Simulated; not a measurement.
Computed results, one entry a study.

### Magnetic state of CsNiCl3 from several starts

It takes space group P6_3/mmc (No. 194, hexagonal). The conventional cell has a = 7.118 Å, b = 7.118 Å, c = 5.909 Å, α = 90.00°, β = 90.00°, γ = 120.00°. Nearest to Cs lie 12 Cl at 3.56 to 3.69 Å. Nearest to Ni lie 6 Cl at 2.41 Å. Cl has 2 Ni at 2.41 Å and 4 Cs at 3.56 to 3.69 Å nearest. Farther neighbours and most contacts between anions are not listed.

| Quantity | Value |
| --- | --- |
| method | PBE with U = 6 eV on Ni d; plane-wave spin-polarised DFT, collinear, PAW, self-consistent single point; PAW set soft_1 (and 2 further levels or steps) |
| program | unnamed code |
| settings of one run | cutoff 420 eV, 4×4×4 k-mesh, Fermi-Dirac occupations, smearing width 0.05 eV, start orbitals atoms, PAW set soft 1 |
| cost | 4 runs, 11 min in all on 4 threads of Arm Neoverse V1, shared host (the runs of this entry) |
| notes | Functional: PBE with U = 6 eV on Ni d. The cell is a database entry; whether it is the phase that this substance takes at low temperature was not checked, so the results belong to this structure alone. A coupling run on the lowest state with moments reads a negative rotation (-0.87 meV a cell at q = (0.33, 0.33, 0.00) of its cell, a point of a coarse mesh), so another order, collinear or not, may lie lower; for orders in the ranking the self-consistent energies outweigh this reading. |
| lowest state found | antiferromagnetic (initial antiferro +−) |
| largest site moment in that state | 1.67 μB |
| net moment a cell in that state | 0 μB |
| next state | ferromagnetic, 4.69 meV a magnetic atom higher |

Of the runs that finished, the antiferromagnetic state from the start «antiferro +−» lies lowest, with moments up to 1.67 μB, 4.7 meV a magnetic atom below the next, a ferromagnetic state. The moments on Ni change by no more than 1 % between the orders, so they keep their size.

[Hosts, paths, dates, database ids (printed as entryN), source tags and the programs' standing remarks are cut or masked in the printed files.]

[Where a cell is said to come from a database of computed structures, the database is the Materials Project.]
